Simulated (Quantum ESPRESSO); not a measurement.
# Magnetic state of CrTe from several starts

Wanted: the moments of CrTe and the energy of each order that was tried.

Program: Quantum ESPRESSO 7.5. Level of theory: PBEsol; plane waves with GBRV 1.5 PBEsol potentials, no spin-orbit coupling. Results are calculated unless marked as measured.

## (1) Set-up

Symmetry: P6_3/mmc, No. 194, hexagonal system. The conventional cell has a = 3.981 Å, b = 3.981 Å, c = 6.211 Å, α = 90.00°, β = 90.00°, γ = 120.00°. Cr has 6 Te at 2.77 Å and 2 Cr at 3.11 Å nearest. Nearest to Te lie 6 Cr at 2.77 Å. Farther neighbours and most contacts between anions are not listed.

The cell comes from the Crystallography Open Database.

## (2) Run 1 (ferro ++)

The signs are those of the starting moments on the seeded atoms, the atoms that are given a moment.

Contents of pw.in:

```
&CONTROL
  calculation = 'scf'
  prefix = 'pwscf'
  outdir = './tmp'
  pseudo_dir = './pseudo'
  disk_io = 'nowf'
/
&SYSTEM
  ibrav = 0
  celldm(1) = 8
  nat = 4
  ntyp = 2
  ecutwfc = 40
  ecutrho = 280
  nbnd = 31
  occupations = 'smearing'
  smearing = 'fd'
  degauss = 0.00367493
  nspin = 2
  starting_magnetization(1) = 0.2143
  starting_magnetization(2) = 0
/
&ELECTRONS
  conv_thr = 8d-09
  electron_maxstep = 150
  mixing_beta = 0.3
/
ATOMIC_SPECIES
Cr     51.9961 cr_pbesol_v1.5.uspp.F.UPF
Te    127.6000 te_pbesol_v1.uspp.F.UPF
CELL_PARAMETERS alat
   0.9403749627669    0.0000000000000    0.0000000000000
  -0.4701874813834    0.8143886068470    0.0000000000000
   0.0000000000000    0.0000000000000    1.4671361200063
ATOMIC_POSITIONS crystal
Cr      0.0000000000    0.0000000000    0.0000000000
Cr      0.0000000000    0.0000000000    0.5000000000
Te      0.3333333333    0.6666666667    0.2500000000
Te      0.6666666667    0.3333333333    0.7500000000
K_POINTS automatic
6 6 6 0 0 0
```

Run with:

```sh
OMP_NUM_THREADS=1 mpirun -n 4 pw.x -nk 4 -in pw.in > pw.out
```

What it wrote:

```text
Program PWSCF v.7.5 starts

     Message from routine setup:
     using ibrav=0 with symmetry is DISCOURAGED, use correct ibrav instead

     K-points division:     npool     =       4
     Subspace diagonalization in iterative solution of the eigenvalue problem:

     G-vector sticks info
     --------------------
     sticks:   dense  smooth     PW     G-vecs:    dense   smooth      PW
     Sum        1099     637    187                45405    19643    3283

     Using Slab Decomposition

     bravais-lattice index     =            0
     lattice parameter (alat)  =       8.0000  a.u.
     unit-cell volume          =     575.2718 (a.u.)^3
     number of atoms/cell      =            4
     number of atomic types    =            2
     number of electrons       =        40.00
     number of Kohn-Sham states=           31
     kinetic-energy cutoff     =      40.0000  Ry
     charge density cutoff     =     280.0000  Ry
     scf convergence threshold =      8.0E-09
     mixing beta               =       0.3000
     number of iterations used =            8  plain     mixing
     Exchange-correlation= SLA  PW   PSX  PSC
                           (   1   4  10   8   0   0   0)

     celldm(1)=   8.000000  celldm(2)=   0.000000  celldm(3)=   0.000000
     celldm(4)=   0.000000  celldm(5)=   0.000000  celldm(6)=   0.000000

     crystal axes: (cart. coord. in units of alat)
               a(1) = (   0.940375   0.000000   0.000000 )
               a(2) = (  -0.470187   0.814389   0.000000 )
               a(3) = (   0.000000   0.000000   1.467136 )

     reciprocal axes: (cart. coord. in units 2 pi/alat)
               b(1) = (  1.063406  0.613958 -0.000000 )
               b(2) = (  0.000000  1.227915  0.000000 )
               b(3) = (  0.000000 -0.000000  0.681600 )

     PseudoPot. # 1 for Cr read from file:
     cr_pbesol_v1.5.uspp.F.UPF
     Pseudo is Ultrasoft + core correction, Zval = 14.0
     Generated by new atomic code, or converted to UPF format
     Using radial grid of  857 points,  6 beta functions with:
                l(1) =   0
                l(2) =   0
                l(3) =   1
                l(4) =   1
                l(5) =   2
                l(6) =   2
     Q(r) pseudized with  8 coefficients,  rinner =    0.950   0.950   0.950
                                                       0.950   0.950

     PseudoPot. # 2 for Te read from file:
     te_pbesol_v1.uspp.F.UPF
     Pseudo is Ultrasoft + core correction, Zval =  6.0
     Generated by new atomic code, or converted to UPF format
     Using radial grid of  891 points,  5 beta functions with:
                l(1) =   0
                l(2) =   0
                l(3) =   1
                l(4) =   1
                l(5) =   2
     Q(r) pseudized with  6 coefficients,  rinner =    1.800   1.800   1.800
                                                       1.800   1.800

     atomic species   valence    mass     pseudopotential
     Cr               14.00    51.99610     Cr( 1.00)
     Te                6.00   127.60000     Te( 1.00)

     Starting magnetic structure
     atomic species   magnetization
     Cr              0.214
     Te              0.000

     24 Sym. Ops., with inversion, found (12 have fractional translation)

   Cartesian axes

     site n.     atom                  positions (alat units)
         1        Cr     tau(   1) = (   0.0000000   0.0000000   0.0000000  )
         2        Cr     tau(   2) = (   0.0000000   0.0000000   0.7335681  )
         3        Te     tau(   3) = (  -0.0000000   0.5429257   0.3667840  )
         4        Te     tau(   4) = (   0.4701875   0.2714629   1.1003521  )

     number of k points=    28  Fermi-Dirac smearing, width (Ry)=  0.0037
                       cart. coord. in units 2pi/alat
        k(    1) = (   0.0000000   0.0000000   0.0000000), wk =   0.0046296
        k(    2) = (   0.0000000   0.0000000   0.1136000), wk =   0.0092593
        k(    3) = (   0.0000000   0.0000000   0.2272000), wk =   0.0092593
        k(    4) = (   0.0000000   0.0000000  -0.3408000), wk =   0.0046296
        k(    5) = (   0.0000000   0.2046525   0.0000000), wk =   0.0277778
        [... 23 further k-points ...]

     Dense  grid:    45405 G-vectors     FFT dimensions: (  45,  45,  64)

     Smooth grid:    19643 G-vectors     FFT dimensions: (  32,  32,  48)

     Check: negative core charge=   -0.000002
     Generating pointlists ...
     new r_m :   0.2703 (alat units)  2.1622 (a.u.) for type    1
     new r_m :   0.2703 (alat units)  2.1622 (a.u.) for type    2

     Initial potential from superposition of free atoms

     starting charge      37.9996, renormalised to      40.0000

     negative rho (up, down):  1.645E-03 1.061E-03
     Starting wfcs are   28 randomized atomic wfcs +    3 random wfcs

     Self-consistent Calculation

     iteration #  1     ecut=    40.00 Ry     beta= 0.30
     Davidson diagonalization with overlap
     ethr =  1.00E-02,  avg # of iterations =  5.7

     negative rho (up, down):  1.393E-03 1.681E-03

     total energy              =    -402.95074487 Ry
     estimated scf accuracy    <       2.43727549 Ry

     total magnetization       =     4.89 Bohr mag/cell
     absolute magnetization    =     5.01 Bohr mag/cell

     iteration #  2     ecut=    40.00 Ry     beta= 0.30
     Davidson diagonalization with overlap
     ethr =  6.09E-03,  avg # of iterations =  2.8

     negative rho (up, down):  8.525E-04 1.847E-03

     total energy              =    -403.44448511 Ry
     estimated scf accuracy    <       1.19244323 Ry

     total magnetization       =     6.17 Bohr mag/cell
     absolute magnetization    =     6.68 Bohr mag/cell

     iteration #  3     ecut=    40.00 Ry     beta= 0.30
     Davidson diagonalization with overlap
     ethr =  2.98E-03,  avg # of iterations =  1.6

     negative rho (up, down):  6.642E-05 2.399E-03

     total energy              =    -403.61637095 Ry
     estimated scf accuracy    <       0.03220920 Ry

     total magnetization       =     6.35 Bohr mag/cell
     absolute magnetization    =     6.65 Bohr mag/cell

     [... further iterations left out ...]

     iteration # 10     ecut=    40.00 Ry     beta= 0.30
     Davidson diagonalization with overlap
     ethr =  4.88E-08,  avg # of iterations =  1.9

     negative rho (up, down):  0.000E+00 8.207E-03

     total energy              =    -403.63381698 Ry
     estimated scf accuracy    <       0.00000086 Ry

     total magnetization       =     7.22 Bohr mag/cell
     absolute magnetization    =     7.65 Bohr mag/cell

     iteration # 11     ecut=    40.00 Ry     beta= 0.30
     Davidson diagonalization with overlap
     ethr =  2.14E-09,  avg # of iterations =  3.1

     negative rho (up, down):  0.000E+00 8.219E-03

     total energy              =    -403.63381724 Ry
     estimated scf accuracy    <       0.00000017 Ry

     total magnetization       =     7.22 Bohr mag/cell
     absolute magnetization    =     7.65 Bohr mag/cell

     iteration # 12     ecut=    40.00 Ry     beta= 0.30
     Davidson diagonalization with overlap
     ethr =  4.33E-10,  avg # of iterations =  2.3

     negative rho (up, down):  0.000E+00 8.217E-03

     total energy              =    -403.63381736 Ry
     estimated scf accuracy    <       0.00000002 Ry

     total magnetization       =     7.22 Bohr mag/cell
     absolute magnetization    =     7.65 Bohr mag/cell

     iteration # 13     ecut=    40.00 Ry     beta= 0.30
     Davidson diagonalization with overlap
     ethr =  6.17E-11,  avg # of iterations =  2.7

     negative rho (up, down):  0.000E+00 8.217E-03

     Magnetic moment per site  (integrated on atomic sphere of radius R)
     atom   1 (R=0.270)  charge= 12.6152  magn=  3.3693
     atom   2 (R=0.270)  charge= 12.6152  magn=  3.3693
     atom   3 (R=0.270)  charge=  3.4158  magn= -0.0811
     atom   4 (R=0.270)  charge=  3.4158  magn= -0.0811

     End of self-consistent calculation

     [... lines left out ...]
     the Fermi energy is    11.0895 ev

!    total energy              =    -403.63381737 Ry
     estimated scf accuracy    <          5.1E-09 Ry
     smearing contrib. (-TS)   =      -0.00158795 Ry
     internal energy E=F+TS    =    -403.63222943 Ry

     The total energy is F=E-TS. E is the sum of the following terms:
     one-electron contribution =    -220.79166361 Ry
     hartree contribution      =     125.75424117 Ry
     xc contribution           =     -73.73734473 Ry
     ewald contribution        =    -234.85746225 Ry

     total magnetization       =     7.22 Bohr mag/cell
     absolute magnetization    =     7.65 Bohr mag/cell

     convergence has been achieved in  13 iterations

=------------------------------------------------------------------------------=
   JOB DONE.
=------------------------------------------------------------------------------=
```

Wall time 26 s (4 MPI ranks of Intel Xeon Platinum 8488C (Sapphire Rapids), shared host); peak memory 0.53 GiB.

Spin moment in the atom's sphere by atom:

```csv
atom,spin moment in the atom's sphere (μB)
Cr1,3.37
Cr2,3.37
Te3,-0.08
Te4,-0.08
```

This step gave:

| Property | Result |
| --- | --- |
| smearing term TS | 0.02161 eV |
| magnetization | 7.223 μB |
| absolute magnetization | 7.65 μB |
| final state | ferromagnetic |

## (3) Start 2: antiferro +−

pw.in, as its differences from that of step 2:

```diff
@@ -11,6 +11,6 @@
   nat = 4
-  ntyp = 2
+  ntyp = 3
   ecutwfc = 40
   ecutrho = 280
-  nbnd = 31
+  nbnd = 28
   occupations = 'smearing'
@@ -20,3 +20,4 @@
   starting_magnetization(1) = 0.2143
-  starting_magnetization(2) = 0
+  starting_magnetization(2) = -0.2143
+  starting_magnetization(3) = 0
 /
@@ -28,3 +29,4 @@
 ATOMIC_SPECIES
-Cr     51.9961 cr_pbesol_v1.5.uspp.F.UPF
+Cr1    51.9961 cr_pbesol_v1.5.uspp.F.UPF
+Cr2    51.9961 cr_pbesol_v1.5.uspp.F.UPF
 Te    127.6000 te_pbesol_v1.uspp.F.UPF
@@ -35,4 +37,4 @@
 ATOMIC_POSITIONS crystal
-Cr      0.0000000000    0.0000000000    0.0000000000
-Cr      0.0000000000    0.0000000000    0.5000000000
+Cr1     0.0000000000    0.0000000000    0.0000000000
+Cr2     0.0000000000    0.0000000000    0.5000000000
 Te      0.3333333333    0.6666666667    0.2500000000
```

What it wrote:

```text
[banner, memory and clock lines left out]
Program PWSCF v.7.5 starts

     Message from routine setup:
     using ibrav=0 with symmetry is DISCOURAGED, use correct ibrav instead

     bravais-lattice index     =            0
     lattice parameter (alat)  =       8.0000  a.u.
     unit-cell volume          =     575.2718 (a.u.)^3
     number of atoms/cell      =            4
     number of atomic types    =            3
     number of electrons       =        40.00
     number of Kohn-Sham states=           28
     kinetic-energy cutoff     =      40.0000  Ry
     charge density cutoff     =     280.0000  Ry
     scf convergence threshold =      8.0E-09
     mixing beta               =       0.3000
     number of iterations used =            8  plain     mixing
     Exchange-correlation= SLA  PW   PSX  PSC
                           (   1   4  10   8   0   0   0)

     celldm(1)=   8.000000  celldm(2)=   0.000000  celldm(3)=   0.000000
     celldm(4)=   0.000000  celldm(5)=   0.000000  celldm(6)=   0.000000

     crystal axes: (cart. coord. in units of alat)
               a(1) = (   0.940375   0.000000   0.000000 )
               a(2) = (  -0.470187   0.814389   0.000000 )
               a(3) = (   0.000000   0.000000   1.467136 )

     reciprocal axes: (cart. coord. in units 2 pi/alat)
               b(1) = (  1.063406  0.613958 -0.000000 )
               b(2) = (  0.000000  1.227915  0.000000 )
               b(3) = (  0.000000 -0.000000  0.681600 )

     PseudoPot. # 1 for Cr read from file:
     cr_pbesol_v1.5.uspp.F.UPF
     Pseudo is Ultrasoft + core correction, Zval = 14.0

     PseudoPot. # 2 for Cr read from file:
     cr_pbesol_v1.5.uspp.F.UPF
     Pseudo is Ultrasoft + core correction, Zval = 14.0

     PseudoPot. # 3 for Te read from file:
     te_pbesol_v1.uspp.F.UPF
     Pseudo is Ultrasoft + core correction, Zval =  6.0

     atomic species   valence    mass     pseudopotential
     Cr1              14.00    51.99610     Cr( 1.00)
     Cr2              14.00    51.99610     Cr( 1.00)
     Te                6.00   127.60000     Te( 1.00)

     Starting magnetic structure
     atomic species   magnetization
     Cr1             0.214
     Cr2            -0.214
     Te              0.000

     12 Sym. Ops., with inversion, found

   Cartesian axes

     site n.     atom                  positions (alat units)
         1        Cr1    tau(   1) = (   0.0000000   0.0000000   0.0000000  )
         2        Cr2    tau(   2) = (   0.0000000   0.0000000   0.7335681  )
         3        Te     tau(   3) = (  -0.0000000   0.5429257   0.3667840  )
         4        Te     tau(   4) = (   0.4701875   0.2714629   1.1003521  )

     number of k points=    34  Fermi-Dirac smearing, width (Ry)=  0.0037
                       cart. coord. in units 2pi/alat
        k(    1) = (   0.0000000   0.0000000   0.0000000), wk =   0.0046296
        k(    2) = (   0.0000000   0.0000000   0.1136000), wk =   0.0092593
        k(    3) = (   0.0000000   0.0000000   0.2272000), wk =   0.0092593
        k(    4) = (   0.0000000   0.0000000  -0.3408000), wk =   0.0046296
        k(    5) = (   0.0000000   0.2046525   0.0000000), wk =   0.0277778
        [... 29 further k-points ...]

     Dense  grid:    45405 G-vectors     FFT dimensions: (  45,  45,  64)

     Smooth grid:    19643 G-vectors     FFT dimensions: (  32,  32,  48)

     Check: negative core charge=   -0.000002
     Generating pointlists ...
     new r_m :   0.2703 (alat units)  2.1622 (a.u.) for type    1
     new r_m :   0.2703 (alat units)  2.1622 (a.u.) for type    2
     new r_m :   0.2703 (alat units)  2.1622 (a.u.) for type    3

     Initial potential from superposition of free atoms

     starting charge      37.9996, renormalised to      40.0000

     negative rho (up, down):  1.353E-03 1.353E-03
     Starting wfcs are   28 randomized atomic wfcs

     Self-consistent Calculation

     iteration #  1     ecut=    40.00 Ry     beta= 0.30
     Davidson diagonalization with overlap
     ethr =  1.00E-02,  avg # of iterations =  4.3

     negative rho (up, down):  1.526E-03 1.525E-03

     total energy              =    -403.06028745 Ry
     estimated scf accuracy    <       2.16140578 Ry

     total magnetization       =    -0.00 Bohr mag/cell
     absolute magnetization    =     5.04 Bohr mag/cell

     iteration #  2     ecut=    40.00 Ry     beta= 0.30
     Davidson diagonalization with overlap
     ethr =  5.40E-03,  avg # of iterations =  2.6

     negative rho (up, down):  1.358E-03 1.357E-03

     total energy              =    -403.50125127 Ry
     estimated scf accuracy    <       0.73971176 Ry

     total magnetization       =    -0.02 Bohr mag/cell
     absolute magnetization    =     6.54 Bohr mag/cell

     [... further iterations left out ...]

     iteration # 12     ecut=    40.00 Ry     beta= 0.30
     Davidson diagonalization with overlap
     ethr =  5.99E-10,  avg # of iterations =  3.6

     negative rho (up, down):  3.662E-03 3.662E-03

     total energy              =    -403.62713783 Ry
     estimated scf accuracy    <       0.00000003 Ry

     total magnetization       =    -0.00 Bohr mag/cell
     absolute magnetization    =     7.09 Bohr mag/cell

     iteration # 13     ecut=    40.00 Ry     beta= 0.30
     Davidson diagonalization with overlap
     ethr =  7.06E-11,  avg # of iterations =  2.6

     negative rho (up, down):  3.663E-03 3.663E-03

     Magnetic moment per site  (integrated on atomic sphere of radius R)
     atom   1 (R=0.270)  charge= 12.6074  magn=  3.1856
     atom   2 (R=0.270)  charge= 12.6075  magn= -3.1857
     atom   3 (R=0.270)  charge=  3.4069  magn=  0.0000
     atom   4 (R=0.270)  charge=  3.4069  magn=  0.0000

     End of self-consistent calculation

     [... lines left out ...]
     the Fermi energy is    10.8447 ev

!    total energy              =    -403.62713785 Ry
     estimated scf accuracy    <          4.3E-09 Ry
     smearing contrib. (-TS)   =      -0.00246974 Ry
     internal energy E=F+TS    =    -403.62466811 Ry

     The total energy is F=E-TS. E is the sum of the following terms:
     one-electron contribution =    -220.63404644 Ry
     hartree contribution      =     125.52381268 Ry
     xc contribution           =     -73.65697209 Ry
     ewald contribution        =    -234.85746225 Ry

     total magnetization       =    -0.00 Bohr mag/cell
     absolute magnetization    =     7.09 Bohr mag/cell

     convergence has been achieved in  13 iterations
```

Elapsed: 35 s, on 4 MPI ranks; peak memory 0.54 GiB.

Spin moment in the atom's sphere by atom:

```csv
atom,spin moment in the atom's sphere (μB)
Cr1,3.19
Cr2,-3.19
Te3,0.00
Te4,0.00
```

Read from the output:

```yaml
smearing_term_ts: 0.03360 eV
magnetization: 0 μB
absolute_magnetization: 7.091 μB
final_state: antiferromagnetic
```

[end of part 1 of 2]

[Logs and program files are shortened in this print: banners, set-up blocks, solver, clock and traceback lines can be left out without a mark of their own.]

[Logs are printed without paths, hosts, clocks, repeated set-up lines and the standing remarks that a program may print on its own settings, such as how far it seeks lower states.]

[Hosts, paths, dates, database ids (printed as entryN), source tags and the programs' standing remarks are cut or masked in the printed files.]

[Where a cell is said to come from a database of computed structures, the database is the Materials Project.]
